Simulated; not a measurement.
**Charge state 0 of Cl_i (8-fold void) in SrCl2 (Fm-3m)**

One charge state (0) of a self-interstitial in SrCl2 (Fm-3m), run in a cell of 54 host atoms with 1 Cl put in.

Main program and level: unnamed code; plane-wave PAW DFT, PBEsol; relaxation and single points of a defect supercell.

**1. The starting structure**

The cell holds 55 atoms: 18 Sr and 37 Cl. Its edges and angles: a = 9.769 Å, b = 14.653 Å, c = 14.653 Å, α = 60.0°, β = 60.0°, γ = 60.0°. It derives from SrCl2 (space group Fm-3m). Nearest the centre at fractional (0.250, 0.833, 0.167): Cl55 at 0.00 Å, Cl11 at 2.99 Å, Cl24 at 2.99 Å, Cl20 at 2.99 Å, Cl48 at 2.99 Å, Cl21 at 2.99 Å, Cl47 at 2.99 Å, Cl3 at 2.99 Å.

As a file:

```xyz
55
Lattice="0.0000 6.9077 6.9077 10.3615 0.0000 10.3615 10.3615 10.3615 0.0000" Properties=species:S:1:pos:R:3 pbc="T T T"
Sr    0.0000    0.0000    0.0000
Cl    5.1807    5.1807    5.1807
Cl    1.7269    1.7269    1.7269
Sr    3.4538    3.4538    0.0000
Cl    8.6346    8.6346    5.1807
Cl    5.1807    5.1807    1.7269
Sr    6.9077    6.9077    0.0000
Cl   12.0884   12.0884    5.1807
Cl    8.6346    8.6346    1.7269
Sr    3.4538    0.0000    3.4538
Cl    8.6346    5.1807    8.6346
Cl    5.1807    1.7269    5.1807
Sr    6.9077    3.4538    3.4538
Cl   12.0884    8.6346    8.6346
Cl    8.6346    5.1807    5.1807
Sr   10.3615    6.9077    3.4538
Cl   15.5422   12.0884    8.6346
Cl   12.0884    8.6346    5.1807
Sr    6.9077    0.0000    6.9077
Cl   12.0884    5.1807   12.0884
Cl    8.6346    1.7269    8.6346
Sr   10.3615    3.4538    6.9077
Cl   15.5422    8.6346   12.0884
Cl   12.0884    5.1807    8.6346
Sr   13.8153    6.9077    6.9077
Cl   18.9961   12.0884   12.0884
Cl   15.5422    8.6346    8.6346
Sr    0.0000    3.4538    3.4538
Cl    5.1807    8.6346    8.6346
Cl    1.7269    5.1807    5.1807
Sr    3.4538    6.9077    3.4538
Cl    8.6346   12.0884    8.6346
Cl    5.1807    8.6346    5.1807
Sr    6.9077   10.3615    3.4538
Cl   12.0884   15.5422    8.6346
Cl    8.6346   12.0884    5.1807
Sr    3.4538    3.4538    6.9077
Cl    8.6346    8.6346   12.0884
Cl    5.1807    5.1807    8.6346
Sr    6.9077    6.9077    6.9077
Cl   12.0884   12.0884   12.0884
Cl    8.6346    8.6346    8.6346
Sr   10.3615   10.3615    6.9077
Cl   15.5422   15.5422   12.0884
Cl   12.0884   12.0884    8.6346
Sr    6.9077    3.4538   10.3615
Cl   12.0884    8.6346   15.5422
Cl    8.6346    5.1807   12.0884
Sr   10.3615    6.9077   10.3615
Cl   15.5422   12.0884   15.5422
Cl   12.0884    8.6346   12.0884
Sr   13.8153   10.3615   10.3615
Cl   18.9961   15.5422   15.5422
Cl   15.5422   12.0884   12.0884
Cl   10.3615    3.4538   10.3615
```

Screening for the image-charge correction: ε∞ = 3.02, ε0 = 7.80, from a response run on this crystal (DFPT, PBEsol) at that run's own cell.

The cell's shortest repeat is 9.8 Å.

The run is spin-polarised, with the moment locked to 1 μB.

**2. Geometry, PBEsol**

Each atom starts 0.05 Å or so off its site in a random direction: a symmetric start keeps its symmetry, and would miss off-centre moves and Jahn–Teller distortions. Forces are taken at one point at (¼, ¼, ¼). The electron count is odd, so at least one spin is unpaired; this run locks the moment at 1 μB.

q0_M1.relax/input.yaml

```yaml
crystal:
  lattice:
    - [0.0, 3.45382961, 3.45382961]
    - [3.45382961, 0.0, 3.45382961]
    - [3.45382961, 3.45382961, 0.0]
  atoms:
    - { symbol: Sr, position: [0.0, 0.0, 0.0] }
    - { symbol: Cl, position: [0.75, 0.75, 0.75] }
    - { symbol: Cl, position: [0.25, 0.25, 0.25] }
  supercell: [2, 3, 3]
  defects:
    - { interstitial: { symbol: Cl, position: [0.25, 0.833333, 0.166667] } }
basis:
  ecutwfc: 420
  xc_grid: 2
hamiltonian:
  xc: pbesol
kpoints:
  mp_grid: { grid: [1, 1, 1], shift: [0.25, 0.25, 0.25] }
magnetization:
  spin_polarized: true
  initial_magnetization: 1
  spin_locking: { lock_magnetization: hard }
scf:
  occupations: { method: fixed }
  max_iter: 80
output:
  forces: true
  charged_corrections: { epsilon: 3.02, static_epsilon: 7.8 }
relax:
  f_tol: 0.02
  max_steps: 80
  random_displacement: { amplitude: 0.05, seed: 4985 }
checkpoint:
  write: "../q0_M1.relax.run"
  compress: false
  write_wavefunctions: true
  write_every: 100000
```

Started as:

```sh
> dft run input.yaml --threads 4 --pin off --max-ram 7536MiB --backend cpu --events-out ev --progress --plain --runs-dir out
```

Numbers of over 12 decimals in the logs are rounded to 6 here.

What it wrote:

```text
[... repeated set-up lines and file paths are left out, and long positions are rounded to six places ...]
Engine: dft, aarch64-unknown-linux-gnu
Pseudopotentials: kind: paw
Pseudopotential: Sr, paw, valence charge 10, recommended cutoff 420 eV (normal), Sr.paw
Pseudopotential: Cl, paw, valence charge 7, recommended cutoff 420 eV (normal), Cl.paw
Functional definition: PBEsol
  exchange = pbesol_x
  correlation = pbesol_c
Crystal: 55 atoms, lattice volume = 1483.219 Å³
Basis set: ecut = 420 eV, 29085 PW (Γ), exchange–correlation on 144×200×200 points (8 copies of the dense FFT grid, shifted against one another)
Bands: 275, of which v1, the nominal top of the filled ones, is band 220 counted from 1 (219 counted from 0)
Symmetry: 1 space group operations
k-points: 1
Non-local potential: Sr, projectors of the file, l = 0: 3, l = 1: 2, l = 2: 2
Non-local potential: Cl, projectors of the file, l = 0: 2, l = 1: 2, l = 2: 2
PAW form: soft (Blöchl's): semilocal exchange-correlation on the pseudo side does not see the compensation charge
PAW frozen core: Sr, regenerated for the run's functional, and the local potential with it (the file was generated under x = pbe(κ = 0.804, μ = 0.219515), c = pbe(β = 0.066725))
PAW frozen core: Cl, regenerated for the run's functional, and the local potential with it (the file was generated under x = pbe(κ = 0.804, μ = 0.219515), c = pbe(β = 0.066725))
PAW one-centre angular grid: Sr, 110 points (default); XC on 64 Gauss nodes
PAW one-centre angular grid: Cl, 110 points (default); XC on 64 Gauss nodes
Initial density: superposition of atomic densities (chi_scale 0.1, normalization cell, long waves kept (reshape's long-wave potential 0.22 eV rms))
Starting moments: Σ|m| = 1 μB on 55 of 55 sites
Initial wavefunctions: pseudopotential atomic-orbital guess
Functional: x = pbesol(κ = 0.804, μ = 0.123457), c = pbesol(β = 0.046)
SCF iter   1: F=—  HF=-102267.243145 eV  |F-HF|=—  |Δ(HF+E_count)|=         —  Δρ=2.38e-2 (↑2.18e-2 ↓2.38e-2)  dr2=6.06e1  dr2_m=2.10e-1  M=1.000 μB ∫|m|=1.035 μB  β_m=0.30  ethr=3.10e-3  ⟨swp⟩=8.0  Hψ=2112  notcnv=0  defer=100
preconditioner: auto → Resta (q_TF=auto, 2.227 Å⁻¹)  ε∞=3.8  [insulator: Δε(μ)=0.007 eV  Ē_g=9.844 eV  n_scr=280 (ndim 8)  ℏωp=16.6 eV  f_vac=0.011  ε∞_Penn≈3.8]
spin=Collinear: Resta preconditioning applied to the charge; magnetization (m = ρ↑ − ρ↓) channel mixes plain (no charge-response kernel on spin).
SCF iter   2: F=—  HF=-102253.497516 eV  |F-HF|=—  |Δ(HF+E_count)|=    1.37e1  Δρ=1.55e-2 (↑1.36e-2 ↓1.55e-2)  dr2=2.54e1  dr2_m=1.73e-1  M=1.000 μB ∫|m|=1.035 μB  β_m=0.54  ethr=3.10e-3  ⟨swp⟩=3.0  Hψ=849  notcnv=0  defer=100
SCF iter   3: F=—  HF=-102243.876674 eV  |F-HF|=—  |Δ(HF+E_count)|=    9.62e0  Δρ=1.16e-2 (↑3.96e-3 ↓1.16e-2)  dr2=3.20e0  dr2_m=3.48e-1  M=1.000 μB ∫|m|=1.059 μB  β_m=0.51  ethr=3.10e-3  ⟨swp⟩=7.0  Hψ=1909  notcnv=0  defer=99
SCF iter   4: F=—  HF=-102243.463134 eV  |F-HF|=—  |Δ(HF+E_count)|=   4.14e-1  Δρ=7.16e-3 (↑2.67e-3 ↓7.16e-3)  dr2=1.24e0  dr2_m=1.42e-1  M=1.000 μB ∫|m|=1.083 μB  β_m=0.71  ethr=7.30e-4  ⟨swp⟩=4.0  Hψ=752  notcnv=0  defer=106
SCF iter   5: F=—  HF=-102243.485410 eV  |F-HF|=—  |Δ(HF+E_count)|=   2.23e-2  Δρ=7.12e-3 (↑1.41e-3 ↓7.12e-3)  dr2=9.53e-1  dr2_m=1.50e-1  M=1.000 μB ∫|m|=1.080 μB  β_m=0.64  ethr=2.83e-4  ⟨swp⟩=3.5  Hψ=720  notcnv=0  defer=107
SCF iter   6: F=—  HF=-102243.436610 eV  |F-HF|=—  |Δ(HF+E_count)|=   4.88e-2  Δρ=5.78e-3 (↑6.24e-4 ↓5.78e-3)  dr2=4.78e-1  dr2_m=1.09e-1  M=1.000 μB ∫|m|=1.079 μB  β_m=0.51  ethr=2.17e-4  ⟨swp⟩=3.0  Hψ=676  notcnv=0  defer=107
SCF iter   7: F=—  HF=-102243.460562 eV  |F-HF|=—  |Δ(HF+E_count)|=   2.40e-2  Δρ=5.80e-3 (↑5.17e-4 ↓5.80e-3)  dr2=4.87e-1  dr2_m=1.07e-1  M=1.000 μB ∫|m|=1.071 μB  β_m=0.76  ethr=1.09e-4  ⟨swp⟩=2.5  Hψ=607  notcnv=0  defer=107
SCF iter   8: F=—  HF=-102243.457169 eV  |F-HF|=—  |Δ(HF+E_count)|=   3.39e-3  Δρ=4.03e-3 (↑2.96e-4 ↓4.03e-3)  dr2=2.43e-1  dr2_m=5.50e-2  M=1.000 μB ∫|m|=1.064 μB  β_m=0.69  ethr=1.09e-4  ⟨swp⟩=2.5  Hψ=677  notcnv=0  defer=107
SCF iter   9: F=—  HF=-102243.462291 eV  |F-HF|=—  |Δ(HF+E_count)|=   5.12e-3  Δρ=3.87e-3 (↑1.59e-4 ↓3.87e-3)  dr2=2.22e-1  dr2_m=4.98e-2  M=1.000 μB ∫|m|=1.053 μB  β_m=0.49  ethr=5.54e-5  ⟨swp⟩=3.0  Hψ=674  notcnv=0  defer=107
SCF iter  10: F=—  HF=-102243.462168 eV  |F-HF|=—  |Δ(HF+E_count)|=   1.24e-4  Δρ=4.10e-3 (↑1.23e-4 ↓4.10e-3)  dr2=2.31e-1  dr2_m=5.74e-2  M=1.000 μB ∫|m|=1.063 μB  β_m=0.46  ethr=5.06e-5  ⟨swp⟩=1.0  Hψ=454  notcnv=0  defer=107
SCF iter  11: F=—  HF=-102243.461410 eV  |F-HF|=—  |Δ(HF+E_count)|=   7.58e-4  Δρ=3.30e-3 (↑8.74e-5 ↓3.30e-3)  dr2=1.25e-1  dr2_m=3.71e-2  M=1.000 μB ∫|m|=1.057 μB  β_m=0.73  ethr=5.06e-5  ⟨swp⟩=1.0  Hψ=454  notcnv=0  defer=107
SCF iter  12: F=—  HF=-102243.463857 eV  |F-HF|=—  |Δ(HF+E_count)|=   2.45e-3  Δρ=3.89e-3 (↑7.78e-5 ↓3.89e-3)  dr2=2.24e-1  dr2_m=5.17e-2  M=1.000 μB ∫|m|=1.061 μB  β_m=0.57  ethr=2.86e-5  ⟨swp⟩=2.5  Hψ=606  notcnv=0  defer=107
SCF iter  13: F=—  HF=-102243.462142 eV  |F-HF|=—  |Δ(HF+E_count)|=   1.72e-3  Δρ=1.87e-3 (↑3.73e-5 ↓1.87e-3)  dr2=4.93e-2  dr2_m=1.19e-2  M=1.000 μB ∫|m|=1.050 μB  β_m=0.49  ethr=2.86e-5  ⟨swp⟩=2.0  Hψ=457  notcnv=0  defer=107
SCF iter  14: F=—  HF=-102243.462247 eV  |F-HF|=—  |Δ(HF+E_count)|=   1.05e-4  Δρ=4.35e-4 (↑2.23e-5 ↓4.35e-4)  dr2=2.48e-3  dr2_m=6.61e-4  M=1.000 μB ∫|m|=1.048 μB  β_m=0.64  ethr=1.12e-5  ⟨swp⟩=2.0  Hψ=456  notcnv=0  defer=107
SCF iter  15: F=—  HF=-102243.462669 eV  |F-HF|=—  |Δ(HF+E_count)|=   4.22e-4  Δρ=8.75e-4 (↑1.23e-5 ↓8.75e-4)  dr2=1.09e-2  dr2_m=2.59e-3  M=1.000 μB ∫|m|=1.049 μB  β_m=0.64  ethr=5.65e-7  ⟨swp⟩=1.5  Hψ=700  notcnv=0  defer=107
SCF iter  16: F=—  HF=-102243.462650 eV  |F-HF|=—  |Δ(HF+E_count)|=   1.89e-5  Δρ=5.65e-4 (↑5.43e-6 ↓5.65e-4)  dr2=4.19e-3  dr2_m=1.09e-3  M=1.000 μB ∫|m|=1.049 μB  β_m=0.51  ethr=5.65e-7  ⟨swp⟩=1.0  Hψ=454  notcnv=0  defer=107
SCF iter  17: F=—  HF=-102243.462647 eV  |F-HF|=—  |Δ(HF+E_count)|=   2.87e-6  Δρ=2.98e-4 (↑3.39e-6 ↓2.98e-4)  dr2=1.11e-3  dr2_m=3.03e-4  M=1.000 μB ∫|m|=1.049 μB  β_m=0.70  ethr=5.65e-7  ⟨swp⟩=1.0  Hψ=454  notcnv=0  defer=107
SCF iter  18: F=—  HF=-102243.462761 eV  |F-HF|=—  |Δ(HF+E_count)|=   1.14e-4  Δρ=1.43e-3 (↑1.19e-5 ↓1.43e-3)  dr2=2.20e-2  dr2_m=6.96e-3  M=1.000 μB ∫|m|=1.052 μB  β_m=0.04  ethr=2.52e-7  ⟨swp⟩=1.5  Hψ=602  notcnv=0  defer=107  recentre
SCF iter  19: F=—  HF=-102243.462708 eV  |F-HF|=—  |Δ(HF+E_count)|=   5.35e-5  Δρ=1.29e-3 (↑1.01e-5 ↓1.29e-3)  dr2=2.42e-2  dr2_m=5.66e-3  M=1.000 μB ∫|m|=1.050 μB  β_m=0.25  ethr=2.52e-7  ⟨swp⟩=1.5  Hψ=602  notcnv=0  defer=107
[...]
relax step   3: F+E_penalty+E_count = -102243.85912101 eV  Δ(F+E_penalty+E_count) = -2.765e-2 eV  max|allowed force component| = 3.573e-1 eV/Å  Δτ_max = 0.2000 Å  (9 SCF iters, dr2 threshold 3.73e-6 eV, accepted)
relax step   4: F+E_penalty+E_count = -102243.92095923 eV  Δ(F+E_penalty+E_count) = -6.184e-2 eV  max|allowed force component| = 7.480e-2 eV/Å  Δτ_max = 0.1474 Å  (9 SCF iters, dr2 threshold 3.65e-5 eV, accepted)
relax step   5: F+E_penalty+E_count = -102243.94413174 eV  Δ(F+E_penalty+E_count) = -2.317e-2 eV  max|allowed force component| = 1.037e-1 eV/Å  Δτ_max = 0.0441 Å  (10 SCF iters, accepted)
relax step   6: F+E_penalty+E_count = -102243.92345656 eV  Δ(F+E_penalty+E_count) = +2.068e-2 eV  max|allowed force component| = 2.311e-1 eV/Å  Δτ_max = 0.1953 Å  (9 SCF iters, dr2 threshold 6.72e-7 eV, rejected (line search))
relax step   7: F+E_penalty+E_count = -102243.98503566 eV  Δ(F+E_penalty+E_count) = -4.090e-2 eV  max|allowed force component| = 8.939e-2 eV/Å  Δτ_max = 0.0932 Å  (9 SCF iters, accepted)
relax step   8: F+E_penalty+E_count = -102244.01533810 eV  Δ(F+E_penalty+E_count) = -3.030e-2 eV  max|allowed force component| = 4.773e-2 eV/Å  Δτ_max = 0.0952 Å  (7 SCF iters, dr2 threshold 5.94e-6 eV, accepted)
relax step   9: F+E_penalty+E_count = -102244.02357482 eV  Δ(F+E_penalty+E_count) = -8.237e-3 eV  max|allowed force component| = 3.321e-2 eV/Å  Δτ_max = 0.0216 Å  (7 SCF iters, dr2 threshold 6.50e-7 eV, accepted)
SCF iter   1: F=—  HF=-102244.029089 eV  |F-HF|=—  |Δ(HF+E_count)|=         —  Δρ=7.70e-4 (↑2.95e-4 ↓7.70e-4)  dr2=2.12e-2  dr2_m=1.95e-3  M=1.000 μB ∫|m|=1.069 μB  β_m=0.30  ethr=2.58e-5  ⟨swp⟩=5.5  Hψ=1026  notcnv=0  defer=107
SCF iter   2: F=—  HF=-102244.026334 eV  |F-HF|=—  |Δ(HF+E_count)|=   2.75e-3  Δρ=4.61e-4 (↑2.08e-4 ↓4.61e-4)  dr2=5.43e-3  dr2_m=7.74e-4  M=1.000 μB ∫|m|=1.069 μB  β_m=0.45  ethr=4.83e-6  ⟨swp⟩=2.0  Hψ=849  notcnv=0  defer=107
SCF iter   3: F=—  HF=-102244.025545 eV  |F-HF|=—  |Δ(HF+E_count)|=   7.89e-4  Δρ=1.58e-4 (↑8.57e-5 ↓1.58e-4)  dr2=4.26e-4  dr2_m=1.06e-4  M=1.000 μB ∫|m|=1.068 μB  β_m=0.59  ethr=1.24e-6  ⟨swp⟩=2.0  Hψ=827  notcnv=0  defer=107
SCF iter   4: F=—  HF=-102244.025594 eV  |F-HF|=—  |Δ(HF+E_count)|=   4.85e-5  Δρ=2.62e-5 (↑2.19e-5 ↓2.62e-5)  dr2=2.00e-5  dr2_m=2.89e-6  M=1.000 μB ∫|m|=1.068 μB  β_m=0.72  ethr=9.71e-8  ⟨swp⟩=2.0  Hψ=856  notcnv=0  defer=107
SCF iter   5: F=—  HF=-102244.025905 eV  |F-HF|=—  |Δ(HF+E_count)|=   3.11e-4  Δρ=6.68e-6 (↑4.94e-6 ↓6.68e-6)  dr2=1.70e-6  dr2_m=1.24e-7  M=1.000 μB ∫|m|=1.068 μB  β_m=0.74  ethr=4.55e-9  ⟨swp⟩=2.0  Hψ=855  notcnv=0  defer=102
SCF iter   6: F=—  HF=-102244.025905 eV  |F-HF|=—  |Δ(HF+E_count)|=   5.59e-7  Δρ=2.33e-6 (↑1.74e-6 ↓2.33e-6)  dr2=2.42e-7  dr2_m=1.29e-8  M=1.000 μB ∫|m|=1.068 μB  β_m=0.79  ethr=3.88e-10  ⟨swp⟩=2.0  Hψ=801  notcnv=0  defer=102
iter 7 did not close the SCF: its close was put off for a magnetic moment that had not settled (scf_convergence_deferred on its scf_iter line)
SCF iter   7: F=-102244.025906 eV  HF=-102244.025906 eV  |F-HF|=9.21e-9  |Δ(HF+E_count)|=   1.46e-7  Δρ=6.53e-7 (↑4.88e-7 ↓6.53e-7)  dr2=2.72e-8  dr2_m=8.64e-10  M=1.000 μB ∫|m|=1.068 μB  β_m=0.76  ethr=2.28e-11  ⟨swp⟩=4.0  Hψ=1657  notcnv=0
SCF iter   8: F=-102244.025906 eV  HF=-102244.025906 eV  |F-HF|=5.50e-9  |Δ(HF+E_count)|=   1.64e-8  Δρ=1.87e-7 (↑1.87e-7 ↓1.75e-7)  dr2=2.28e-9  dr2_m=1.03e-10  M=1.000 μB ∫|m|=1.068 μB  ethr=6.19e-12  ⟨swp⟩=1.0  Hψ=1359  notcnv=0
SCF 10 converged in 8 iterations: F = -102244.025906 eV  dr2 = 2.28e-9
relax step  10: F+E_penalty+E_count = -102244.02590562 eV  Δ(F+E_penalty+E_count) = -2.331e-3 eV  max|allowed force component| = 1.283e-2 eV/Å  Δτ_max = 0.0339 Å  (8 SCF iters, accepted)
NSCF: frozen V_eff on 1 k-points
the band table was solved once a step of the walk had ended and its energy, with any forces and stress, was formed, with the checks that follow a solve (2903 applications of the Hamiltonian). They found nothing against the state; [...]
SCF converged after 8 iterations
Stability checked in part: among states of this total moment the steps that led to this state did not find it unstable. No probe was made; neither looks for a lower state of another moment (fixed_total_moment; see scf.lower_state_search)
Magnetization: 1.0000 μB (220.0000 up, 219.0000 down)
Absolute magnetization: 1.0672 μB (∫|ρ↑−ρ↓|, with the PAW one-centre terms)
Spin contamination: 0.0015 ħ² per cell (⟨S²⟩ above its minimum at these occupations)
Per-site moments (μB) at R_I (Å): [(-0.000228176, 1.222572), (4.242665455958301e-5, 1.214979), (0.179550, 1.181072), [... 52 left out ...]
Free energy (F): -102244.025906 eV
Harris-Foulkes:  -102244.025906 eV  (|F-HF|=5.50e-9)
Internal energy: -102244.025906 eV  (E = F + TS)
E sigma→0 (E₀):  -102244.025906 eV
Fermi energy:    3.521979 (↑ 3.454601, ↓ 3.521979) eV
--- Per-component energies (eV) ---
  E_band       = -2508.308843
  E_kinetic    = 10387.030621
  E_local      = -21055.898833  (includes V_loc(G=0)·N_el)
  E_nonlocal   = 4730.393991
  E_hartree    = 5753.737223
  E_xc         = -7031.475037
  E_vxc        = -7425.425181  (∫ρ·V_xc dr)
  E_paw        = -71349.113502  (= ΣΔE_a)
  E_vpaw       = -651.887747  (= ΣTr[D̂ρ^β])
  E_aug_tail   = 0.003458  (compensation charges beyond the density's cutoff)
  E_ewald      = -23684.024068
  E_core_change = 5.320242  (= ΣΔE_core)
  E_smearing   = -0.000000  (= −TS)
  E_closure    = 0.000000  (closes the sum)
  Σ components = -102244.025906   (vs F -102244.025906, Δ=0.00e0)
--- Forces (eV/Å), atoms counted from 1 ---
  atom   1  Sr     0.00697636     0.00389155    -0.00030250
  atom   2  Cl     0.00270928     0.00051687    -0.00189769
  atom   3  Cl    -0.00059849    -0.00301282     0.00242230
  [... 7 atoms left out ...]
  atom  11  Cl     0.00451372    -0.00545970     0.00554912
  [... 8 atoms left out ...]
  atom  20  Cl     0.00091926     0.00146248     0.00151652
  atom  21  Cl     0.00074602     0.00398535    -0.00010120
  [... 2 atoms left out ...]
  atom  24  Cl    -0.00509384    -0.00481286     0.00230998
  [... 1 atom left out ...]
  atom  26  Cl     0.00990774     0.00584967    -0.00641771
  [... 20 atoms left out ...]
  atom  47  Cl    -0.00260172    -0.00186598     0.00022024
  atom  48  Cl    -0.00129105     0.00035872    -0.00444215
  atom  49  Sr    -0.00584112    -0.00656613    -0.00786531
  [... 5 atoms left out ...]
  atom  55  Cl    -0.00538454     0.00240179    -0.00025273
  max |Σ_I F_I| component: 1.30e-5 eV/Å
--- Band table (eV) ---
  k-point 0 ↑: bands = ["-29.2710", "-29.2673", "-29.2605", "-29.2573", [... 267 left out ...] "10.8135", "10.8420", "10.8617", "10.9376"]
  k-point 0 ↓: bands = ["-29.2712", "-29.2675", "-29.2587", "-29.2574", [... 267 left out ...] "10.8220", "10.8450", "10.8692", "10.9504"]
--- Relaxed structure (10 steps of the walk, 9 accepted, 0 SCFs on fresh bases) ---
  F+E_penalty+E_count = -102244.02590562 eV   max|allowed force component| = 1.283e-2 eV/Å
  atoms:
    - { symbol: Sr, position: [0.002090, -0.007101, 0.001615] }
    - { symbol: Cl, position: [0.373610, 0.250526, 0.250445] }
    - { symbol: Cl, position: [0.130845, 0.071662, 0.087218] }
    [... 7 atoms left out ...]
    - { symbol: Cl, position: [0.369223, 0.594474, 0.247050] }
    [... 8 atoms left out ...]
    - { symbol: Cl, position: [0.381043, 0.922045, 0.254740] }
    - { symbol: Cl, position: [0.118268, 0.744835, 0.079021] }
    [... 2 atoms left out ...]
    - { symbol: Cl, position: [0.118836, 0.743920, 0.432051] }
    [... 1 atom left out ...]
    - { symbol: Cl, position: [0.381073, 0.922718, 0.902234] }
    [... 20 atoms left out ...]
    - { symbol: Cl, position: [0.853784, 0.921816, 0.255298] }
    - { symbol: Cl, position: [0.646173, 0.745273, 0.078720] }
    - { symbol: Sr, position: [0.497957, 0.673895, 0.332263] }
    [... 5 atoms left out ...]
    - { symbol: Cl, position: [0.250135, 0.832353, 0.167434] }
```

Elapsed: 9 min, on 4 threads of Arm Neoverse V1, shared host; peak memory 4.2 GiB.

Step by step:

```csv
step,energy less that of the first step (eV),largest force component (eV/Å)
1,0.0000,0.4569
2,-0.3687,0.2444
3,-0.3963,0.3573
4,-0.4582,0.0748
5,-0.4814,0.1037
6,-0.4607,0.2311
7,-0.5223,0.0894
8,-0.5526,0.0477
9,-0.5608,0.0332
10,-0.5631,0.0128
```

Relaxation step 6 was tried and not accepted.

The atoms that moved most (Å, from the sites as typed, ahead of the random displacement, the mean shift of all atoms taken out):

```csv
atom,dx,dy,dz,length
Cl24,0.093,0.114,-0.105,0.180
Cl26,-0.090,-0.111,0.106,0.178
Cl21,-0.102,-0.094,-0.099,0.171
Cl48,-0.100,0.095,0.098,0.170
Cl47,0.105,-0.095,-0.092,0.169
Cl20,0.101,0.088,0.098,0.166
Cl3,-0.084,0.077,-0.080,0.139
Cl11,0.081,-0.074,0.077,0.134
```

The largest force component ends at 0.0128 eV/Å, within the tolerance of 0.02 eV/Å. The energy fell by 0.56 eV, counted from the randomly displaced start.

Neighbours of Cl55 at the end:

```csv
atom,distance (Å)
Cl11,2.846
Cl3,2.863
Cl21,3.157
Cl48,3.159
Cl47,3.161
Cl20,3.162
Cl24,3.166
Cl26,3.173
```

(Continued in part 2 of 2.)

[Logs are printed without paths, hosts, clocks, repeated set-up lines and the standing remarks that a program may print on its own settings, such as how far it seeks lower states.]

[Hosts, paths, dates, database ids (printed as entryN), source tags and the programs' standing remarks are cut or masked in the printed files.]

[A defect's name tells the site on which it was built; relaxed atoms can leave that site.]

[For some hosts the program warned that the k-mesh of the response run may be too coarse for force constants and the static dielectric constant; such warnings are not shown here.]
